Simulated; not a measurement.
# LuAsO4 (I4_1/amd): V_O-H, q = 0

Wanted: the geometry of V_O-H at charge 0 in LuAsO4 (I4_1/amd), and the states that it brings. We take a cell of 24 host atoms with 1 O taken out and 1 H put in.

Calculated with an electronic-structure code; plane-wave PAW DFT, LDA; relaxation and single points of a defect supercell.

## (1) The structure

The cell holds 24 atoms: 4 Lu, 4 As, 15 O and 1 H. Cell: a = 6.870 Å, b = 6.870 Å, c = 6.169 Å, α = 90.0°, β = 90.0°, γ = 90.0°. It derives from LuAsO4 (space group I4_1/amd). Nearest the centre at fractional (0.184, 0.500, 0.570): H24 at 0.01 Å, As5 at 1.68 Å, Lu2 at 2.21 Å, Lu3 at 2.34 Å, O12 at 2.53 Å, O22 at 2.57 Å, O20 at 2.85 Å, O18 at 2.85 Å.

Known beforehand: the electronic dielectric constant, (3.56, 3.56, 4.07), and the static one, (9.12, 9.12, 10.40), computed on the host (DFPT, PBEsol, on the LDA cell), and a cell off the functional's own equilibrium shifts the ionic part.

The cell's shortest repeat is 6.2 Å.

The run is spin-polarised, with the moment locked to 1 μB.

## (2) Relaxation, LDA

The atoms start from small random displacements, which break the site symmetry. Forces are taken at one point at (¼, ¼, ¼). The electron count is odd, so at least one spin is unpaired; this run locks the moment at 1 μB.

q0_M1.relax/input.yaml

```yaml
crystal:
  lattice:
    - [6.86963235, 0.0, 0.0]
    - [0.0, 6.86963235, 0.0]
    - [0.0, 0.0, 6.16900656]
  atoms:
    - { symbol: Lu, position: [0.0, 0.0, 0.0] }
    - { symbol: Lu, position: [0.5, 0.5, 0.5] }
    - { symbol: Lu, position: [0.0, 0.5, 0.25] }
    - { symbol: Lu, position: [0.5, 0.0, 0.75] }
    - { symbol: As, position: [0.0, 0.5, 0.75] }
    - { symbol: As, position: [0.5, 0.0, 0.25] }
    - { symbol: As, position: [0.0, 0.0, 0.5] }
    - { symbol: As, position: [0.5, 0.5, 0.0] }
    - { symbol: O, position: [0.0, 0.18394508, 0.31995987] }
    - { symbol: O, position: [0.5, 0.68394508, 0.81995987] }
    - { symbol: O, position: [0.31605492, 0.0, 0.06995987] }
    - { symbol: O, position: [0.81605492, 0.5, 0.56995987] }
    - { symbol: O, position: [0.18394508, 0.5, 0.56995987] }
    - { symbol: O, position: [0.68394508, 0.0, 0.06995987] }
    - { symbol: O, position: [0.0, 0.81605492, 0.31995987] }
    - { symbol: O, position: [0.5, 0.31605492, 0.81995987] }
    - { symbol: O, position: [0.18394508, 0.0, 0.68004013] }
    - { symbol: O, position: [0.68394508, 0.5, 0.18004013] }
    - { symbol: O, position: [0.0, 0.31605492, 0.93004013] }
    - { symbol: O, position: [0.5, 0.81605492, 0.43004013] }
    - { symbol: O, position: [0.0, 0.68394508, 0.93004013] }
    - { symbol: O, position: [0.5, 0.18394508, 0.43004013] }
    - { symbol: O, position: [0.31605492, 0.5, 0.18004013] }
    - { symbol: O, position: [0.81605492, 0.0, 0.68004013] }
  supercell: [1, 1, 1]
  defects:
    - { vacancy: 12 }
    - { interstitial: { symbol: H, position: [0.184974, 0.5, 0.569797] } }
basis:
  ecutwfc: 420
  xc_grid: 2
hamiltonian:
  xc: lda
  pseudopotentials: { kind: paw, paw: { folder: soft_1 }, xc_functional: pbe }
kpoints:
  mp_grid: { grid: [1, 1, 1], shift: [0.25, 0.25, 0.25] }
magnetization:
  spin_polarized: true
  initial_magnetization: 1
  spin_locking: { lock_magnetization: hard }
scf:
  occupations: { method: fixed }
  max_iter: 60
output:
  forces: true
  charged_corrections:
    epsilon: [3.56, 3.56, 4.07]
    static_epsilon: [9.12, 9.12, 10.4]
    defect_position: [0.183945, 0.5, 0.56996]
relax:
  f_tol: 0.02
  max_steps: 80
  random_displacement: { seed: 1870 }
checkpoint:
  write: "../q0_M1.relax.run"
  compress: false
  write_wavefunctions: true
  write_every: 100000
```

The run is started by

```
> dft run input.yaml --threads 4 --pin off --max-ram 15073MiB --backend cpu --events-out ev --progress --plain --runs-dir out
```

Numbers of over 12 decimals in the logs are rounded to 6 here.

The program printed:

```text
[... repeated set-up lines and file paths are left out, and long positions are rounded to six places ...]
Engine: dft, aarch64-unknown-linux-gnu
Pseudopotentials: kind: paw
Pseudopotential: Lu, paw, valence charge 25, recommended cutoff 420 eV (normal), soft_1/Lu.paw
Pseudopotential: As, paw, valence charge 15, recommended cutoff 420 eV (normal), soft_1/As.paw
Pseudopotential: O, paw, valence charge 6, recommended cutoff 420 eV (normal), soft_1/O.paw
Pseudopotential: H, paw, valence charge 1, recommended cutoff 420 eV (normal), soft_1/H.paw
Functional definition: SPW92
  exchange = slater_x
  correlation = pw_c
Crystal: 24 atoms, lattice volume = 291.127 Å³
Basis set: ecut = 420 eV, 5713 PW (Γ), exchange–correlation on 96×96×90 points (8 copies of the dense FFT grid, shifted against one another)
Bands: 152, of which v1, the nominal top of the filled ones, is band 126 counted from 1 (125 counted from 0)
Symmetry: 1 space group operations
k-points: 1
Non-local potential: Lu, projectors of the file, l = 0: 3, l = 1: 2, l = 2: 2, l = 3: 3
Non-local potential: As, projectors of the file, l = 0: 2, l = 1: 2, l = 2: 3, l = 3: 1
Non-local potential: O, projectors of the file, l = 0: 2, l = 1: 2, l = 2: 1
Non-local potential: H, projectors of the file, l = 0: 2, l = 1: 1
PAW form: soft (Blöchl's): semilocal exchange-correlation on the pseudo side does not see the compensation charge
PAW frozen core: Lu, regenerated for the run's functional, and the local potential with it (the file was generated under x = pbe(κ = 0.804, μ = 0.219515), c = pbe(β = 0.066725))
PAW frozen core: As, regenerated for the run's functional, and the local potential with it (the file was generated under x = pbe(κ = 0.804, μ = 0.219515), c = pbe(β = 0.066725))
PAW frozen core: O, regenerated for the run's functional, and the local potential with it (the file was generated under x = pbe(κ = 0.804, μ = 0.219515), c = pbe(β = 0.066725))
PAW one-centre angular grid: Lu, 590 points (default); XC on 64 Gauss nodes
PAW one-centre angular grid: As, 590 points (default); XC on 64 Gauss nodes
PAW one-centre angular grid: O, 110 points (default); XC on 64 Gauss nodes
PAW one-centre angular grid: H, 110 points (default); XC on 64 Gauss nodes
Initial density: superposition of atomic densities (chi_scale 0.1, normalization cell, long waves kept (reshape's long-wave potential 0.14 eV rms))
Starting moments: Σ|m| = 1 μB on 24 of 24 sites
Initial wavefunctions: pseudopotential atomic-orbital guess
Functional: x = slater, c = lda
SCF iter   1: F=—  HF=-85451.419822 eV  |F-HF|=—  |Δ(HF+E_count)|=         —  Δρ=5.85e-2 (↑5.73e-2 ↓5.85e-2)  dr2=7.51e1  dr2_m=1.11e-1  M=1.000 μB ∫|m|=1.041 μB  β_m=0.30  ethr=3.10e-3  ⟨swp⟩=5.0  Hψ=1016  notcnv=0  defer=40
preconditioner: auto → Resta (q_TF=auto, 2.662 Å⁻¹)  ε∞=5.5  [insulator: Δε(μ)=0.957 eV  Ē_g=13.661 eV  n_scr=84 (ndim 8)  ℏωp=29.1 eV  f_vac=0.020  ε∞_Penn≈5.5]
spin=Collinear: Resta preconditioning applied to the charge; magnetization (m = ρ↑ − ρ↓) channel mixes plain (no charge-response kernel on spin).
SCF iter   2: F=—  HF=-85437.851011 eV  |F-HF|=—  |Δ(HF+E_count)|=    1.36e1  Δρ=3.68e-2 (↑3.56e-2 ↓3.68e-2)  dr2=3.09e1  dr2_m=7.09e-2  M=1.000 μB ∫|m|=1.037 μB  β_m=0.49  ethr=3.10e-3  ⟨swp⟩=5.0  Hψ=860  notcnv=0  defer=47
SCF iter   3: F=—  HF=-85428.593253 eV  |F-HF|=—  |Δ(HF+E_count)|=    9.26e0  Δρ=1.56e-2 (↑1.55e-2 ↓1.56e-2)  dr2=4.85e0  dr2_m=7.59e-3  M=1.000 μB ∫|m|=1.054 μB  β_m=0.44  ethr=3.10e-3  ⟨swp⟩=4.5  Hψ=817  notcnv=0  defer=44
SCF iter   4: F=—  HF=-85426.620346 eV  |F-HF|=—  |Δ(HF+E_count)|=    1.97e0  Δρ=6.78e-3 (↑6.71e-3 ↓6.78e-3)  dr2=5.48e-1  dr2_m=2.30e-3  M=1.000 μB ∫|m|=1.047 μB  β_m=0.72  ethr=1.93e-3  ⟨swp⟩=4.5  Hψ=576  notcnv=0  defer=47
SCF iter   5: F=—  HF=-85426.785752 eV  |F-HF|=—  |Δ(HF+E_count)|=   1.65e-1  Δρ=4.25e-3 (↑4.25e-3 ↓4.11e-3)  dr2=1.81e-1  dr2_m=4.34e-4  M=1.000 μB ∫|m|=1.032 μB  β_m=0.73  ethr=2.18e-4  ⟨swp⟩=4.0  Hψ=848  notcnv=0  defer=49
SCF iter   6: F=—  HF=-85426.727826 eV  |F-HF|=—  |Δ(HF+E_count)|=   5.79e-2  Δρ=1.32e-3 (↑1.32e-3 ↓1.10e-3)  dr2=2.78e-2  dr2_m=2.15e-4  M=1.000 μB ∫|m|=1.032 μB  β_m=0.71  ethr=7.23e-5  ⟨swp⟩=4.0  Hψ=646  notcnv=0  defer=49
SCF iter   7: F=—  HF=-85426.726135 eV  |F-HF|=—  |Δ(HF+E_count)|=   1.69e-3  Δρ=8.24e-4 (↑8.24e-4 ↓7.59e-4)  dr2=7.48e-3  dr2_m=5.21e-5  M=1.000 μB ∫|m|=1.032 μB  β_m=0.71  ethr=1.11e-5  ⟨swp⟩=4.0  Hψ=848  notcnv=0  defer=49
SCF iter   8: F=—  HF=-85426.726039 eV  |F-HF|=—  |Δ(HF+E_count)|=   9.56e-5  Δρ=4.79e-4 (↑4.79e-4 ↓4.68e-4)  dr2=2.72e-3  dr2_m=1.01e-5  M=1.000 μB ∫|m|=1.032 μB  β_m=0.65  ethr=2.98e-6  ⟨swp⟩=3.5  Hψ=614  notcnv=0  defer=49
SCF iter   9: F=—  HF=-85426.725054 eV  |F-HF|=—  |Δ(HF+E_count)|=   9.85e-4  Δρ=1.79e-4 (↑1.78e-4 ↓1.79e-4)  dr2=3.63e-4  dr2_m=1.57e-6  M=1.000 μB ∫|m|=1.032 μB  β_m=0.62  ethr=1.08e-6  ⟨swp⟩=3.5  Hψ=695  notcnv=0  defer=49
SCF iter  10: F=—  HF=-85426.724926 eV  |F-HF|=—  |Δ(HF+E_count)|=   1.29e-4  Δρ=6.29e-5 (↑6.29e-5 ↓5.61e-5)  dr2=3.43e-5  dr2_m=9.41e-7  M=1.000 μB ∫|m|=1.032 μB  β_m=0.71  ethr=1.45e-7  ⟨swp⟩=3.5  Hψ=635  notcnv=0  defer=49
SCF iter  11: F=—  HF=-85426.724937 eV  |F-HF|=—  |Δ(HF+E_count)|=   1.08e-5  Δρ=2.88e-5 (↑2.88e-5 ↓2.87e-5)  dr2=8.60e-6  dr2_m=4.56e-8  M=1.000 μB ∫|m|=1.032 μB  β_m=0.74  ethr=3.98e-9  ⟨swp⟩=6.0  Hψ=1446  notcnv=0
SCF iter  12: F=-85426.724935 eV  HF=-85426.724937 eV  |F-HF|=2.48e-6  |Δ(HF+E_count)|=   3.88e-7  Δρ=1.36e-5 (↑1.36e-5 ↓1.36e-5)  dr2=1.99e-6  dr2_m=4.88e-9  M=1.000 μB ∫|m|=1.032 μB  ethr=3.42e-9  ⟨swp⟩=5.0  Hψ=1308  notcnv=0
SCF 1 converged in 12 iterations: F = -85426.724935 eV  dr2 = 1.99e-6
  greatest PAW one-centre occupation: 1.000 electrons in one spin orbital (limit 2), on the As atom at site 7 (counted from 0), in its partial waves of l = 2
relax step   1: F+E_penalty+E_count = -85426.72493458 eV  Δ(F+E_penalty+E_count) = +0.000e0 eV  max|allowed force component| = 4.963e0 eV/Å  Δτ_max = 0.0000 Å  (12 SCF iters, dr2 threshold 1.00e-5 eV, accepted)
[... the SCF cycles and remarks between the steps are left out from here to the last step ...]
relax step   2: F+E_penalty+E_count = -85428.33283340 eV  Δ(F+E_penalty+E_count) = -1.608e0 eV  max|allowed force component| = 2.439e0 eV/Å  Δτ_max = 0.1937 Å  (8 SCF iters, dr2 threshold 1.00e-4 eV, accepted)
relax step   3: F+E_penalty+E_count = -85428.78323532 eV  Δ(F+E_penalty+E_count) = -4.504e-1 eV  max|allowed force component| = 4.997e-1 eV/Å  Δτ_max = 0.1943 Å  (7 SCF iters, dr2 threshold 1.00e-4 eV, accepted)
relax step   4: F+E_penalty+E_count = -85428.84850866 eV  Δ(F+E_penalty+E_count) = -6.527e-2 eV  max|allowed force component| = 1.804e-1 eV/Å  Δτ_max = 0.1120 Å  (8 SCF iters, dr2 threshold 1.56e-5 eV, accepted)
relax step   5: F+E_penalty+E_count = -85428.85894934 eV  Δ(F+E_penalty+E_count) = -1.044e-2 eV  max|allowed force component| = 1.130e-1 eV/Å  Δτ_max = 0.0370 Å  (8 SCF iters, dr2 threshold 2.03e-6 eV, accepted)
relax step   6: F+E_penalty+E_count = -85428.86272828 eV  Δ(F+E_penalty+E_count) = -3.779e-3 eV  max|allowed force component| = 8.743e-2 eV/Å  Δτ_max = 0.0329 Å  (7 SCF iters, dr2 threshold 1.66e-6 eV, accepted)
relax step   7: F+E_penalty+E_count = -85428.86632021 eV  Δ(F+E_penalty+E_count) = -3.592e-3 eV  max|allowed force component| = 9.458e-2 eV/Å  Δτ_max = 0.0658 Å  (7 SCF iters, dr2 threshold 3.00e-6 eV, accepted)
relax step   8: F+E_penalty+E_count = -85428.87051700 eV  Δ(F+E_penalty+E_count) = -4.197e-3 eV  max|allowed force component| = 2.161e-1 eV/Å  Δτ_max = 0.1786 Å  (8 SCF iters, dr2 threshold 5.36e-6 eV, accepted)
relax step   9: F+E_penalty+E_count = -85428.87632541 eV  Δ(F+E_penalty+E_count) = -5.808e-3 eV  max|allowed force component| = 1.318e-1 eV/Å  Δτ_max = 0.0135 Å  (5 SCF iters, dr2 threshold 4.67e-5 eV, accepted)
relax step  10: F+E_penalty+E_count = -85428.88325269 eV  Δ(F+E_penalty+E_count) = -6.927e-3 eV  max|allowed force component| = 1.113e-1 eV/Å  Δτ_max = 0.0707 Å  (7 SCF iters, dr2 threshold 6.47e-6 eV, accepted)
relax step  11: F+E_penalty+E_count = -85428.88443735 eV  Δ(F+E_penalty+E_count) = -1.185e-3 eV  max|allowed force component| = 4.761e-2 eV/Å  Δτ_max = 0.0472 Å  (7 SCF iters, dr2 threshold 4.61e-6 eV, accepted)
relax step  12: F+E_penalty+E_count = -85428.88542734 eV  Δ(F+E_penalty+E_count) = -9.900e-4 eV  max|allowed force component| = 1.765e-2 eV/Å  Δτ_max = 0.0254 Å  (8 SCF iters, dr2 threshold 4.15e-7 eV, accepted)
iter 1 solved again at ethr=3.84e-11 eV; its pass at ethr=3.10e-3 eV (dr2=9.63e-8 eV) is discarded
SCF iter   1: F=—  HF=-85428.885427 eV  |F-HF|=—  |Δ(HF+E_count)|=         —  Δρ=3.18e-6 (↑3.09e-6 ↓3.18e-6)  dr2=9.61e-8  dr2_m=4.47e-10  M=1.000 μB ∫|m|=1.042 μB  β_m=0.30  ethr=3.84e-11  ⟨swp⟩=1.0  Hψ=788  notcnv=0  defer=49
SCF iter   2: F=-85428.885427 eV  HF=-85428.885427 eV  |F-HF|=1.12e-8  |Δ(HF+E_count)|=   2.53e-8  Δρ=1.59e-6 (↑1.59e-6 ↓1.59e-6)  dr2=3.40e-8  dr2_m=2.52e-10  M=1.000 μB ∫|m|=1.042 μB  ethr=3.83e-11  ⟨swp⟩=6.0  Hψ=1318  notcnv=0
SCF 13 converged in 2 iterations: F = -85428.885427 eV  dr2 = 3.40e-8
relax step  13: F+E_penalty+E_count = -85428.88542741 eV  Δ(F+E_penalty+E_count) = -6.720e-8 eV  max|allowed force component| = 1.766e-2 eV/Å  Δτ_max = 0.0000 Å  (2 SCF iters, accepted)
NSCF: frozen V_eff on 1 k-points
the band table was solved once a step of the walk had ended and its energy, with any forces and stress, was formed, with the checks that follow a solve (1435 applications of the Hamiltonian). They found nothing against the state; [...]
SCF converged after 2 iterations
Magnetization: 1.0000 μB (126.0000 up, 125.0000 down)
Absolute magnetization: 1.0361 μB (∫|ρ↑−ρ↓|, with the PAW one-centre terms)
Spin contamination: 0.0016 ħ² per cell (⟨S²⟩ above its minimum at these occupations)
Per-site moments (μB) at R_I (Å): [(0.00380516, 0.905787), (0.019148, 0.899843), (0.011463, 0.905361), [... 21 left out ...]
Free energy (F): -85428.885427 eV
Harris-Foulkes:  -85428.885427 eV  (|F-HF|=1.12e-8)
Internal energy: -85428.885427 eV  (E = F + TS)
E sigma→0 (E₀):  -85428.885427 eV
Fermi energy:    10.705301 (↑ 10.705301, ↓ 8.212948) eV
--- Per-component energies (eV) ---
  E_band       = -1197.856663
  E_kinetic    = 4615.377681
  E_local      = -42439.547346  (includes V_loc(G=0)·N_el)
  E_nonlocal   = 2047.121139
  E_hartree    = 18672.238968
  E_xc         = -2172.966753
  E_vxc        = -2679.351401  (∫ρ·V_xc dr)
  E_paw        = -38751.548506  (= ΣΔE_a)
  E_vpaw       = -85.938415  (= ΣTr[D̂ρ^β])
  E_aug_tail   = 0.010867  (compensation charges beyond the density's cutoff)
  E_ewald      = -27418.599295
  E_core_change = 19.027818  (= ΣΔE_core)
  E_smearing   = -0.000000  (= −TS)
  E_closure    = 0.000000  (closes the sum)
  Σ components = -85428.885427   (vs F -85428.885427, Δ=0.00e0)
--- Forces (eV/Å), atoms counted from 1 ---
  atom   1  Lu     0.00063259    -0.00062104    -0.00319647
  atom   2  Lu    -0.01247317     0.00111542     0.00261822
  atom   3  Lu    -0.00665176    -0.00235205    -0.01267484
  atom   4  Lu     0.00260444    -0.00773007     0.00060744
  atom   5  As    -0.00293293     0.00617600     0.01323468
  atom   6  As     0.00796676     0.00321032     0.00515552
  atom   7  As    -0.00109371     0.00304174     0.00204470
  atom   8  As    -0.01765989     0.00244963    -0.00126862
  atom   9  O      0.00098336     0.00268716     0.00081179
  atom  10  O      0.00890642     0.00162290    -0.00785952
  atom  11  O     -0.00402600    -0.00039786     0.00322329
  atom  12  O      0.00123107     0.00014152     0.00645531
  atom  13  O     -0.01099697     0.00070514    -0.00306316
  atom  14  O     -0.00048458    -0.00371830     0.00233074
  atom  15  O      0.00707097    -0.00284895    -0.00445449
  atom  16  O      0.00161634     0.00204227     0.00106848
  atom  17  O     -0.00285016     0.00426545    -0.00293798
  atom  18  O      0.01619112     0.00072225    -0.00373973
  atom  19  O     -0.00337931    -0.00018965    -0.00028110
  atom  20  O      0.00095968     0.00411418     0.00612298
  atom  21  O     -0.00093116    -0.00610690    -0.00156717
  atom  22  O      0.00840692     0.00066608    -0.00374661
  atom  23  O      0.00441404    -0.00315726    -0.00203749
  atom  24  H      0.00242311    -0.00572410     0.00321022
  max |Σ_I F_I| component: 1.14e-4 eV/Å
--- Band table (eV) ---
  k-point 0 ↑: bands = ["-44.6963", "-44.5230", "-44.3740", "-44.3333", [... 144 left out ...] "17.4660", "17.6553", "17.8494", "18.0372"]
  k-point 0 ↓: bands = ["-44.6801", "-44.5227", "-44.3647", "-44.3308", [... 144 left out ...] "17.4881", "17.6893", "17.8936", "18.0630"]
--- Relaxed structure (13 steps of the walk, 13 accepted, 0 SCFs on fresh bases) ---
  F+E_penalty+E_count = -85428.88542741 eV   max|allowed force component| = 1.766e-2 eV/Å
  atoms:
    - { symbol: Lu, position: [-0.002458, 0.008140, 0.003137] }
    - { symbol: Lu, position: [0.520562, 0.499447, 0.496020] }
    - { symbol: Lu, position: [-0.008676, 0.501869, 0.238181] }
    - { symbol: Lu, position: [0.498695, 0.000816, 0.750979] }
    - { symbol: As, position: [0.022201, 0.519680, 0.749915] }
    - { symbol: As, position: [0.497426, 0.000451, 0.250965] }
    - { symbol: As, position: [-0.001042, 0.003388, 0.503608] }
    - { symbol: As, position: [0.491028, 0.500546, -0.002400] }
    - { symbol: O, position: [0.001212, 0.185861, 0.320752] }
    - { symbol: O, position: [0.492483, 0.682847, 0.814038] }
    - { symbol: O, position: [0.314989, -0.000984, 0.069636] }
    - { symbol: O, position: [0.832355, 0.501722, 0.562986] }
    - { symbol: O, position: [0.681610, 0.004777, 0.071795] }
    - { symbol: O, position: [0.008138, 0.815890, 0.329092] }
    - { symbol: O, position: [0.488181, 0.318884, 0.813825] }
    - { symbol: O, position: [0.181486, 0.000197, 0.685974] }
    - { symbol: O, position: [0.676960, 0.491209, 0.175793] }
    - { symbol: O, position: [-0.000131, 0.324318, 0.926173] }
    - { symbol: O, position: [0.500379, 0.815298, 0.430149] }
    - { symbol: O, position: [-0.037055, 0.694522, 0.946134] }
    - { symbol: O, position: [0.494464, 0.183964, 0.431882] }
    - { symbol: O, position: [0.312115, 0.507122, 0.184928] }
    - { symbol: O, position: [0.812335, 0.008245, 0.679597] }
    - { symbol: H, position: [0.200325, 0.451652, 0.530579] }
```

Elapsed: 47 s, on 4 threads of Arm Neoverse V2, shared host; peak memory 0.81 GiB; 3 min of CPU time.

Relaxation path:

```
step  energy less that of the first step (eV)  largest force component (eV/Å)
   1                                   0.0000                          4.9627
   2                                  -1.6079                          2.4389
   3                                  -2.0583                          0.4997
   4                                  -2.1236                          0.1804
   5                                  -2.1340                          0.1130
   6                                  -2.1378                          0.0874
   7                                  -2.1414                          0.0946
   8                                  -2.1456                          0.2161
   9                                  -2.1514                          0.1318
  10                                  -2.1583                          0.1113
  11                                  -2.1595                          0.0476
  12                                  -2.1605                          0.0177
  13                                  -2.1605                          0.0177
```

The atoms that moved most (Å, from the sites as typed, ahead of the random displacement, the mean shift of all atoms taken out):

```
atom      dx      dy      dz  length
 H24   0.112  -0.338  -0.233   0.425
 O20  -0.248   0.067   0.109   0.279
 As5   0.159   0.130   0.009   0.205
 Lu2   0.148  -0.009  -0.015   0.149
 O12   0.119   0.006  -0.034   0.124
 O14   0.063  -0.007   0.066   0.091
 Lu3  -0.053   0.007  -0.064   0.083
 O15  -0.074   0.014  -0.029   0.081
```

Final coordinates:

```xyz
24
Lattice="6.8696 0.0000 0.0000 0.0000 6.8696 0.0000 0.0000 0.0000 6.1690" Properties=species:S:1:pos:R:3 pbc="T T T"
Lu   -0.0169    0.0559    0.0193
Lu    3.5761    3.4310    3.0600
Lu   -0.0596    3.4477    1.4693
Lu    3.4259    0.0056    4.6328
As    0.1525    3.5700    4.6262
As    3.4171    0.0031    1.5482
As   -0.0072    0.0233    3.1068
As    3.3732    3.4386   -0.0148
O     0.0083    1.2768    1.9787
O     3.3832    4.6909    5.0218
O     2.1639   -0.0068    0.4296
O     5.7180    3.4466    3.4731
O     4.6824    0.0328    0.4429
O     0.0559    5.6049    2.0302
O     3.3536    2.1906    5.0205
O     1.2467    0.0014    4.2318
O     4.6505    3.3744    1.0845
O    -0.0009    2.2279    5.7136
O     3.4374    5.6008    2.6536
O    -0.2546    4.7711    5.8367
O     3.3968    1.2638    2.6643
O     2.1441    3.4837    1.1408
O     5.5804    0.0566    4.1924
H     1.3762    3.1027    3.2731
```

The largest force component ends at 0.0177 eV/Å, within the tolerance of 0.02 eV/Å. The energy fell by 2.16 eV, counted from the randomly displaced start.

Neighbours of the ideal centre at the end:

```
atom  distance (Å)
 H24         0.427
 As5         1.576
 Lu2         2.357
 O12         2.416
 Lu3         2.437
 O22         2.534
 O18         2.808
 O15         2.860
 O10         2.887
 O14         2.894
```

Neighbours of the added atoms: H24: As5 1.88, Lu2 2.23, O22 2.30 Å.

(Part 1 of 3 ends here.)

[Logs are printed without paths, hosts, clocks, repeated set-up lines and the standing remarks that a program may print on its own settings, such as how far it seeks lower states.]

[Hosts, paths, dates, database ids (printed as entryN), source tags and the programs' standing remarks are cut or masked in the printed files.]

[A defect's name tells the site on which it was built; relaxed atoms can leave that site.]

[For some hosts the program warned that the k-mesh of the response run may be too coarse for force constants and the static dielectric constant; such warnings are not shown here.]
